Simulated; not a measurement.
## Carriers in NaCl

Wanted: the gap, valleys, effective masses and constant-relaxation-time transport of NaCl.

Program: an electronic-structure code. Level of theory: DFT PBE, scalar-relativistic, plane waves, norm-conserving pseudopotentials. Results are calculated unless marked as measured.

The database entry behind the starting cell differs from later determinations by our own check (an axis about 0.4 % short against later determinations), so it need not match the best structure at ambient conditions.

## Step 1: The structure

Symmetry: Fm-3m, No. 225, cubic system. Conventional cell: a = 5.620 Å, b = 5.620 Å, c = 5.620 Å, α = 90.00°, β = 90.00°, γ = 90.00°. Na has 6 Cl at 2.81 Å nearest. Cl has 6 Na at 2.81 Å nearest. Farther neighbours and most contacts between anions are not listed.

Coordinates:

```cif
data_structure
_symmetry_space_group_name_H-M 'P 1'
_symmetry_Int_Tables_number 1
_cell_length_a 3.9739
_cell_length_b 3.9739
_cell_length_c 3.9739
_cell_angle_alpha 60.000
_cell_angle_beta 60.000
_cell_angle_gamma 60.000
_cell_volume 44.38
loop_
_atom_site_label
_atom_site_type_symbol
_atom_site_fract_x
_atom_site_fract_y
_atom_site_fract_z
_atom_site_occupancy
Na1 Na 0.00000 0.00000 0.00000 1
Cl2 Cl 0.50000 0.50000 0.50000 1
```

## Step 2: A first look on a coarse mesh

A coarse mesh with broad smearing shows cheaply whether there is a gap and how far the cell is from rest. The later settings follow from it.

Contents of input.yaml:

```yaml
crystal:
  lattice:
    - [0.0, 2.81, 2.81]
    - [2.81, 0.0, 2.81]
    - [2.81, 2.81, 0.0]
  atoms:
    - { symbol: Na, position: [0.0, 0.0, 0.0] }
    - { symbol: Cl, position: [0.5, 0.5, 0.5] }
kpoints:
  mp_grid: { grid: [6, 6, 6] }
hamiltonian:
  xc: pbe
  pseudopotentials: { kind: nc }
scf:
  occupations: { method: gaussian, width: 0.05 }
output:
  forces: true
  stress: true
  eigenvalues: true
```

The run is started by

```
dft run input.yaml --threads 8 --pin off --max-ram 14336MiB --backend cpu --events-out ev --progress --plain --runs-dir out
```

Numbers of over 12 decimals in the logs are rounded to 6 here.

Output:

```text
Engine: dft, aarch64-unknown-linux-gnu
Pseudopotentials: kind: nc
Pseudopotential: Na, nc, valence charge 9, recommended cutoff 1197.300995 eV (normal), Na.nc.paw
Pseudopotential: Cl, nc, valence charge 7, recommended cutoff 789.130201 eV (normal), Cl.nc.paw (PseudoDojo's, or run here from an input of PseudoDojo's)
Functional definition: PBE
  parameter kappa = 0.804
  parameter beta = 0.066725
  exchange = pbe_x(kappa = kappa, mu = beta*pi^2/3)
  correlation = pbe_c(beta = beta)
Crystal: 2 atoms, lattice volume = 44.376 Å³
Basis set: ecut = 1197.300995 eV, 4279 PW (Γ), exchange–correlation on 90×90×90 points (8 copies of the dense FFT grid, shifted against one another)
Bands: 12, of which v1, the nominal top of the filled ones, is band 8 counted from 1 (7 counted from 0)
Symmetry: 48 space group operations
Space group: Fm-3m (ITA 225), of the structure as read, at distance tolerance 3.5e-5 Å
k-points: 16 of 216
Non-local potential: Na, projectors of the file, l = 0: 2, l = 1: 2
Non-local potential: Cl, projectors of the file, l = 0: 2, l = 1: 2, l = 2: 2
Initial density: superposition of atomic densities (chi_scale 0.1, normalization cell, long waves kept (reshape's long-wave potential 0.00 eV rms))
Initial wavefunctions: pseudopotential atomic-orbital guess
Functional: x = pbe(κ = 0.804, μ = 0.219515), c = pbe(β = 0.066725)
SCF iter   1: F=—  HF=-1694.934058 eV  |F-HF|=—  |Δ(HF+E_count)|=         —  Δρ=8.61e-2  dr2=2.20e0  ethr=3.10e-3  ⟨swp⟩=5.6  Hψ=1359  notcnv=0
preconditioner: auto → none  [insulator: Δε(μ)=4.021 eV  Ē_g=12.769 eV  σ=0.050 eV  W_gap=1.00  n_scr=14 (ndim 8)  ℏωp=15.8 eV  f_vac=0.000  D(μ)=0.00/eV (n_scr^D=0)  ε∞_Penn≈2.5]
SCF iter   2: F=—  HF=-1693.846941 eV  |F-HF|=—  |Δ(HF+E_count)|=    1.09e0  Δρ=1.69e-2  dr2=1.15e-1  ethr=3.10e-3  ⟨swp⟩=3.1  Hψ=576  notcnv=0
SCF iter   3: F=—  HF=-1693.810559 eV  |F-HF|=—  |Δ(HF+E_count)|=   3.64e-2  Δρ=8.12e-3  dr2=1.20e-2  ethr=7.21e-4  ⟨swp⟩=2.4  Hψ=363  notcnv=0
SCF iter   4: F=—  HF=-1693.810682 eV  |F-HF|=—  |Δ(HF+E_count)|=   1.23e-4  Δρ=2.04e-3  dr2=1.01e-3  ethr=7.48e-5  ⟨swp⟩=3.1  Hψ=333  notcnv=0
SCF iter   5: F=—  HF=-1693.811037 eV  |F-HF|=—  |Δ(HF+E_count)|=   3.55e-4  Δρ=2.17e-4  dr2=1.34e-5  ethr=6.33e-6  ⟨swp⟩=2.0  Hψ=306  notcnv=0
SCF iter   6: F=—  HF=-1693.810696 eV  |F-HF|=—  |Δ(HF+E_count)|=   3.41e-4  Δρ=3.11e-5  dr2=3.55e-7  ethr=8.40e-8  ⟨swp⟩=2.2  Hψ=268  notcnv=0
SCF iter   7: F=-1693.810696 eV  HF=-1693.810696 eV  |F-HF|=2.72e-9  |Δ(HF+E_count)|=   1.15e-7  Δρ=4.83e-6  dr2=5.36e-9  ethr=6.25e-10  ⟨swp⟩=7.4  Hψ=1065  notcnv=0
SCF 1 converged in 7 iterations: F = -1693.810696 eV  dr2 = 5.36e-9
SCF converged after 7 iterations
Free energy (F): -1693.810696 eV
Harris-Foulkes:  -1693.810696 eV  (|F-HF|=2.72e-9)
Internal energy: -1693.810696 eV  (E = F + TS)
E sigma→0 (E₀):  -1693.810696 eV
Fermi energy:    3.715805 eV
--- Per-component energies (eV) ---
  E_band       = -234.186608
  E_kinetic    = 911.253765
  E_local      = -1622.463289  (includes V_loc(G=0)·N_el)
  E_nonlocal   = -293.779031
  E_hartree    = 561.434921
  E_xc         = -310.771905
  E_vxc        = -352.067863  (∫ρ·V_xc dr)
  E_ewald      = -939.485157
  E_smearing   = -0.000000  (= −TS)
  E_closure    = -0.000000  (closes the sum)
  Σ components = -1693.810696   (vs F -1693.810696, Δ=0.00e0)
--- Forces (eV/Å), atoms counted from 1 ---
  atom   1  Na    -0.00000000    -0.00000000     0.00000000
  atom   2  Cl     0.00000000     0.00000000     0.00000000
  max |Σ_I F_I| component: 2.43e-30 eV/Å
--- Stress (GPa, compression-positive) ---
        1.039197      -0.000000       0.000000
        0.000000       1.039197       0.000000
        0.000000      -0.000000       1.039197
  P = ⅓ Tr σ = 1.0392 GPa (10.392 kbar)
--- Band table (eV; the first three rows and the last of 16) ---
  k-point 0: bands = [... 4 lower, -11.5404, 1.1402, 1.1402, 1.1402, 6.2909, 12.1888, 12.1888, 12.1888]
  k-point 1: bands = [... 4 lower, -11.4581, 0.5314, 1.0698, 1.0698, 7.1092, 11.4343, 12.4705, 12.4705]
  k-point 2: bands = [... 4 lower, -11.2862, -0.4119, 0.9356, 0.9356, 8.2184, 11.2543, 12.2868, 12.2868]
  k-point 15: bands = [... 4 lower, -11.1346, -0.3161, 0.2160, 0.4145, 9.5426, 10.0167, 11.6764, 13.2187]
```

Wall time 0.39 s (8 threads of Arm Neoverse V1, shared host); peak memory 0.4 GiB.

This step gave:

```yaml
free_energy: -1693.8107 eV
pressure: 1.039 GPa
energy_per_atom: -846.9053 eV
volume_per_atom: 22.19 Å³
vbm_k: 0, 0, 0
cbm_k: 0, 0, 0
gap_on_the_ground_state_mesh: 5.151 eV
direct_gap_on_the_ground_state_mesh: 5.151 eV
```

The cell starts compressed (1.0 GPa), and the mesh shows a gap of 5.15 eV.

## Step 3: The cell as tabulated

The cell keeps its given size, so that the results do not carry the functional's error in volume. Symmetry or small forces leave the ions in place.

input.yaml, the sections that differ from step 2:

```yaml
kpoints:
  mp_grid: { grid: [8, 8, 8] }
scf:
  occupations: { method: gaussian, width: 0.02 }
output:
  forces: true
  stress: true
  eigenvalues: true
  populations: true
  write_density: true
  write_potential: true
  elf: true
  volumetric_format: npy
# crystal, hamiltonian: as in step 2
```

Output:

```text
[...]
Crystal: 2 atoms, lattice volume = 44.376 Å³
Basis set: ecut = 1197.300995 eV, 4279 PW (Γ), exchange–correlation on 90×90×90 points (8 copies of the dense FFT grid, shifted against one another)
Bands: 12, of which v1, the nominal top of the filled ones, is band 8 counted from 1 (7 counted from 0)
Symmetry: 48 space group operations
[...]
k-points: 29 of 512
[...]
SCF iter   1: F=—  HF=-1694.934199 eV  |F-HF|=—  |Δ(HF+E_count)|=         —  Δρ=8.61e-2  dr2=2.20e0  ethr=3.10e-3  ⟨swp⟩=5.8  Hψ=2480  notcnv=0
[...]
SCF iter   7: F=-1693.810719 eV  HF=-1693.810719 eV  |F-HF|=2.20e-9  |Δ(HF+E_count)|=   1.18e-7  Δρ=3.93e-6  dr2=4.60e-9  ethr=6.25e-10  ⟨swp⟩=11.5  Hψ=2772  notcnv=0
SCF 1 converged in 7 iterations: F = -1693.810719 eV  dr2 = 4.60e-9
SCF converged after 7 iterations
Free energy (F): -1693.810719 eV
[...]
Internal energy: -1693.810719 eV  (E = F + TS)
E sigma→0 (E₀):  -1693.810719 eV
Fermi energy:    3.715544 eV
[...]
--- Stress (GPa, compression-positive) ---
        1.038824       0.000000      -0.000000
        0.000000       1.038824      -0.000000
        0.000000       0.000000       1.038824
  P = ⅓ Tr σ = 1.0388 GPa (10.388 kbar)
--- Band table (eV; the first three rows and the last of 29) ---
  k-point 0: bands = [... 4 lower, -11.5405, 1.1401, 1.1401, 1.1401, 6.2909, 12.1888, 12.1888, 12.1888]
  k-point 1: bands = [... 4 lower, -11.4925, 0.7666, 1.0986, 1.0986, 6.7905, 11.6719, 12.3806, 12.3806]
  k-point 2: bands = [... 4 lower, -11.3734, 0.0286, 1.0016, 1.0016, 7.7655, 11.1447, 12.4722, 12.4722]
  k-point 28: bands = [... 4 lower, -11.1303, -0.0646, -0.0646, 0.3757, 9.9853, 10.8426, 10.8426, 12.5115]
--- Löwdin populations: 2 sites ---
  site symbol       q [e]
     0     Na      8.3149
     1     Cl      7.6486
  spilling = 0.002281 (of n_electrons = 16.000000)
```

Run time: 0.73 s. Hardware: 8 threads; peak memory 0.47 GiB.

Numbers from this step:

| Quantity | Value |
| --- | --- |
| energy per atom | -846.9054 eV |

Electrostatic potential energy in the ac plane of the conventional cell at fractional y = 0.000, with atoms of Na and Cl within 0.2 Å of it. With pseudopotentials it is smooth inside the atoms' cores, unlike the true potential.

Values in eV, 16 rows by 16 columns, each cell a mean:
```
-69 -31  -2   4   5   0 -29 -87 -96 -59  -9   4   5   2 -13 -54
-18  -6   2   5   6   4  -6 -29 -37 -16   1   6   6   3  -1 -13
  1   3   5   6   7   7   4   0  -1   2   6   7   7   5   3   2
  5   5   6   7   7   7   6   5   5   6   7   7   7   7   6   5
  4   5   7   7   7   6   5   4   4   4   6   7   7   7   6   4
-12  -4   4   7   6   5   2  -2  -4   0   3   6   7   6   1  -9
-71 -35  -4   5   5   3  -6 -31 -40 -17   0   4   6   2 -16 -59
-99 -71 -12   4   5   1 -18 -69 -87 -40  -4   4   5  -1 -37 -96
-96 -59  -9   4   5   2 -13 -54 -69 -31  -2   4   5   0 -29 -87
-37 -16   1   6   6   3  -1 -13 -18  -6   2   5   6   4  -6 -29
 -1   2   6   7   7   5   3   2   1   3   5   6   7   7   4   0
  5   6   7   7   7   7   6   5   5   5   6   7   7   7   6   5
  4   4   6   7   7   7   6   4   4   5   7   7   7   6   5   4
 -4   0   3   6   7   6   1  -9 -12  -4   4   7   6   5   2  -2
-40 -17   0   4   6   2 -16 -59 -71 -35  -4   5   5   3  -6 -31
-87 -40  -4   4   5  -1 -37 -96 -99 -71 -12   4   5   1 -18 -69
```
Columns run along a (5.6 Å; values clipped at the 3rd and 97th percentile), rows up along c (5.6 Å), edges of the conventional cell, whose origin can differ from the input's. Atoms in or near the plane, at fractional coordinates: Na at (0.00, 0.00), Na at (0.50, 0.50), Cl at (0.50, 0.00), Cl at (0.00, 0.50).

ELF in the ac plane of the conventional cell at fractional y = 0.000, with atoms of Na and Cl within 0.2 Å of it. It is the smooth field of the valence electrons, not physical close to the nuclei.

Values, 16 rows by 16 columns, each cell a mean:
```
0.74 0.78 0.28 0.08 0.54 0.84 0.83 0.43 0.27 0.71 0.86 0.74 0.25 0.10 0.59 0.77
0.65 0.43 0.09 0.07 0.46 0.77 0.86 0.83 0.81 0.86 0.83 0.65 0.20 0.04 0.27 0.59
0.11 0.06 0.02 0.04 0.25 0.59 0.77 0.84 0.84 0.81 0.70 0.42 0.10 0.02 0.04 0.10
0.25 0.24 0.16 0.06 0.07 0.25 0.46 0.54 0.55 0.51 0.35 0.13 0.04 0.10 0.20 0.25
0.75 0.70 0.55 0.26 0.06 0.04 0.07 0.08 0.09 0.08 0.05 0.03 0.13 0.42 0.65 0.74
0.86 0.85 0.78 0.55 0.16 0.02 0.09 0.28 0.33 0.19 0.04 0.05 0.35 0.70 0.83 0.86
0.59 0.80 0.85 0.70 0.24 0.06 0.43 0.78 0.79 0.64 0.19 0.08 0.51 0.81 0.86 0.71
0.10 0.59 0.86 0.75 0.25 0.11 0.65 0.74 0.49 0.79 0.33 0.09 0.55 0.84 0.81 0.27
0.27 0.71 0.86 0.74 0.25 0.10 0.59 0.77 0.74 0.78 0.28 0.08 0.54 0.84 0.83 0.43
0.81 0.86 0.83 0.65 0.20 0.04 0.27 0.59 0.65 0.43 0.09 0.07 0.46 0.77 0.86 0.83
0.84 0.81 0.70 0.42 0.10 0.02 0.04 0.10 0.11 0.06 0.02 0.04 0.25 0.59 0.77 0.84
0.55 0.51 0.35 0.13 0.04 0.10 0.20 0.25 0.25 0.24 0.16 0.06 0.07 0.25 0.46 0.54
0.09 0.08 0.05 0.03 0.13 0.42 0.65 0.74 0.75 0.70 0.55 0.26 0.06 0.04 0.07 0.08
0.33 0.19 0.04 0.05 0.35 0.70 0.83 0.86 0.86 0.85 0.78 0.55 0.16 0.02 0.09 0.28
0.79 0.64 0.19 0.08 0.51 0.81 0.86 0.71 0.59 0.80 0.85 0.70 0.24 0.06 0.43 0.78
0.49 0.79 0.33 0.09 0.55 0.84 0.81 0.27 0.10 0.59 0.86 0.75 0.25 0.11 0.65 0.74
```
Columns run along a (5.6 Å), rows up along c (5.6 Å), edges of the conventional cell, whose origin can differ from the input's. Atoms in or near the plane, at fractional coordinates: Na at (0.00, 0.00), Na at (0.50, 0.50), Cl at (0.50, 0.00), Cl at (0.00, 0.50).

Valence density in the ac plane of the conventional cell at fractional y = 0.000, with atoms of Na and Cl within 0.2 Å of it. It is the smooth field of the valence electrons, not physical close to the nuclei.

Ten steps, logarithmic in the rise over the least value, from '_' (0 e/Å³) to '@' (16 e/Å³), each cell a mean:
```
@@##::__..--++====++==::__..==@@
++--______::==++++==--..____::==
..________..::----::..________..
______________......____________
::....______________________..::
==--::..______::::..______..--==
++++--..____--##%%++..__..::==++
::++==::__..++@@@@%%::__..--++==
==++==::__..==@@@@##::__..--++==
++==--..____::==++--______::==++
--::..________....________..::--
....__________________________..
____________..::::....__________
::..______..--====--::..______::
%%++..__..::==++++++--..____--##
@@%%::__..--++==::++==::__..++@@
```
Columns run along a (5.6 Å), rows up along c (5.6 Å), edges of the conventional cell, whose origin can differ from the input's. Atoms in or near the plane, at fractional coordinates: Na at (0.00, 0.00), Na at (0.50, 0.50), Cl at (0.50, 0.00), Cl at (0.00, 0.50).

## Step 4: Bands over the whole zone

Transport needs the bands over the whole zone. They are solved at fixed density on 16×16×16 points, with empty bands.

input.yaml, the sections that differ from step 3:

```yaml
kpoints:
  mp_grid: { grid: [8, 8, 8] }
  band_path:
    path:
      - [[0.0, 0.0, 0.0], [0.5, 0.0, 0.5], [0.625, 0.25, 0.625]]
      - [[0.375, 0.375, 0.75], [0.0, 0.0, 0.0], [0.5, 0.5, 0.5], [0.5, 0.25, 0.75], [0.5, 0.0, 0.5]]
    npoints: 8
scf:
  occupations: { method: gaussian, width: 0.01 }
  n_extra_bands: 8
output:
  eigenvalues: true
  boltztrap: { nscf_kmesh: [16, 16, 16] }
checkpoint:
  read: start.run
  write: ck
  compress: false
  write_wavefunctions: false
  write_every: 100000
# crystal, hamiltonian: as in step 3
```

Output:

```text
Warning: checkpoint.read: basis.xc_grid differs: saved 2, current 1 (points along each axis for each point of the dense box; where the key is left out runs that use forces, runs that use the stress, dielectric runs by a finite field, finite-displacement phonons, runs of phonons.displacement_patterns under a GGA or a meta-GGA, phonons by method: dfpt, dielectric runs by the response, runs on support functions, runs on [...]
[...]
Crystal: 2 atoms, lattice volume = 44.376 Å³
Basis set: ecut = 1197.300995 eV, 4279 PW (Γ)
Bands: 16, of which v1, the nominal top of the filled ones, is band 8 counted from 1 (7 counted from 0)
Symmetry: 48 space group operations
[...]
k-points: 29 of 512
[...]
iter 1 solved again at ethr=1.53e-8 eV; its pass at ethr=3.10e-3 eV (dr2=2.44e-6 eV) is discarded
[...]
SCF iter   2: F=-1693.811027 eV  HF=-1693.811027 eV  |F-HF|=2.85e-10  |Δ(HF+E_count)|=   1.40e-9  Δρ=1.81e-6  dr2=2.20e-10  ethr=2.89e-11  ⟨swp⟩=4.8  Hψ=1554  notcnv=0
SCF 1 converged in 2 iterations: F = -1693.811027 eV  dr2 = 2.20e-10
NSCF: frozen V_eff on 50 k-points
[...]
SCF converged after 2 iterations
Free energy (F): -1693.811027 eV
[...]
Internal energy: -1693.811027 eV  (E = F + TS)
E sigma→0 (E₀):  -1693.811027 eV
Fermi energy:    3.715484 eV
[...]
--- Band table (eV; the first three rows and the last of 29) ---
  k-point 0: bands = [... 4 lower, -11.5405, 1.1401, 1.1401, 1.1401, 6.2909, 12.1887, 12.1887, 12.1887, ... 4 higher]
  k-point 1: bands = [... 4 lower, -11.4926, 0.7665, 1.0986, 1.0986, 6.7905, 11.6719, 12.3806, 12.3806, ... 4 higher]
  k-point 2: bands = [... 4 lower, -11.3735, 0.0286, 1.0016, 1.0016, 7.7655, 11.1447, 12.4722, 12.4722, ... 4 higher]
  k-point 28: bands = [... 4 lower, -11.1304, -0.0646, -0.0646, 0.3757, 9.9853, 10.8426, 10.8426, 12.5115, ... 4 higher]
```

Elapsed: 2.5 s, on 8 threads; peak memory 0.51 GiB; 18 s of CPU time.

Numbers from this step:

- free energy: -1693.8110 eV
- energy per atom: -846.9055 eV

The electronic bands at the labelled points (eV, zero at the Fermi level of the run; v1 is the highest filled band, c1 the lowest empty one):

```csv
point,v3,v2,v1,c1,c2
Γ,-2.58,-2.58,-2.58,2.58,8.47
halfway,-3.65,-2.90,-2.90,4.55,6.51
X,-4.26,-3.18,-3.18,4.97,5.47
halfway,-4.19,-3.35,-3.15,5.21,5.74
U,-4.00,-3.71,-3.08,5.66,6.46
jump to K,-4.00,-3.71,-3.08,5.66,6.46
halfway,-3.81,-3.05,-2.73,4.74,7.09
Γ,-2.58,-2.58,-2.58,2.58,8.47
halfway,-3.69,-2.71,-2.71,4.05,7.43
L,-4.53,-2.84,-2.84,4.71,8.14
halfway,-4.25,-3.35,-2.99,5.77,6.98
W,-3.78,-3.78,-3.34,6.27,7.13
halfway,-4.13,-3.37,-3.26,5.49,5.96
X,-4.26,-3.18,-3.18,4.97,5.47
```

The electronic bands as a text plot (rows in eV, shown from -4.5 to 5.5 only):

```
    5.3 |         +  + ++     ++                     +        ++
    4.8 |       ++ ++++         +               +++++           +
    4.4 |     ++                             +++
    4.0 |    +                   ++         +
    3.6 |                                  +
    3.2 |  ++                      ++    ++
    2.8 |++                          ++++
    2.3 |
    1.9 |
    1.5 |
    1.1 |
    0.7 |
    0.3 |
   -0.2 |
   -0.6 |
   -1.0 |
   -1.4 |
   -1.8 |
   -2.2 |
   -2.7 |*****                **********************
   -3.1 |  ** ****************  *  **    **       *******    ****
   -3.5 |    ***       ***  **** **        **         *********
   -3.9 |       **       ********            **         *****
   -4.3 |         *******                      *********     ****
         Γ           X  U|K            Γ         L        W     X
```

On this path the gap is direct, 5.15 eV, with the valence top at Γ and the conduction bottom at Γ.

(Part 1 of 2 ends here.)

[Launcher and loader lines and one remark on files are left out of these logs.]

[Logs are printed without paths, hosts, clocks, repeated set-up lines and the standing remarks that a program may print on its own settings, such as how far it seeks lower states.]

[Hosts, paths, dates, database ids (printed as entryN), source tags and the programs' standing remarks are cut or masked in the printed files.]
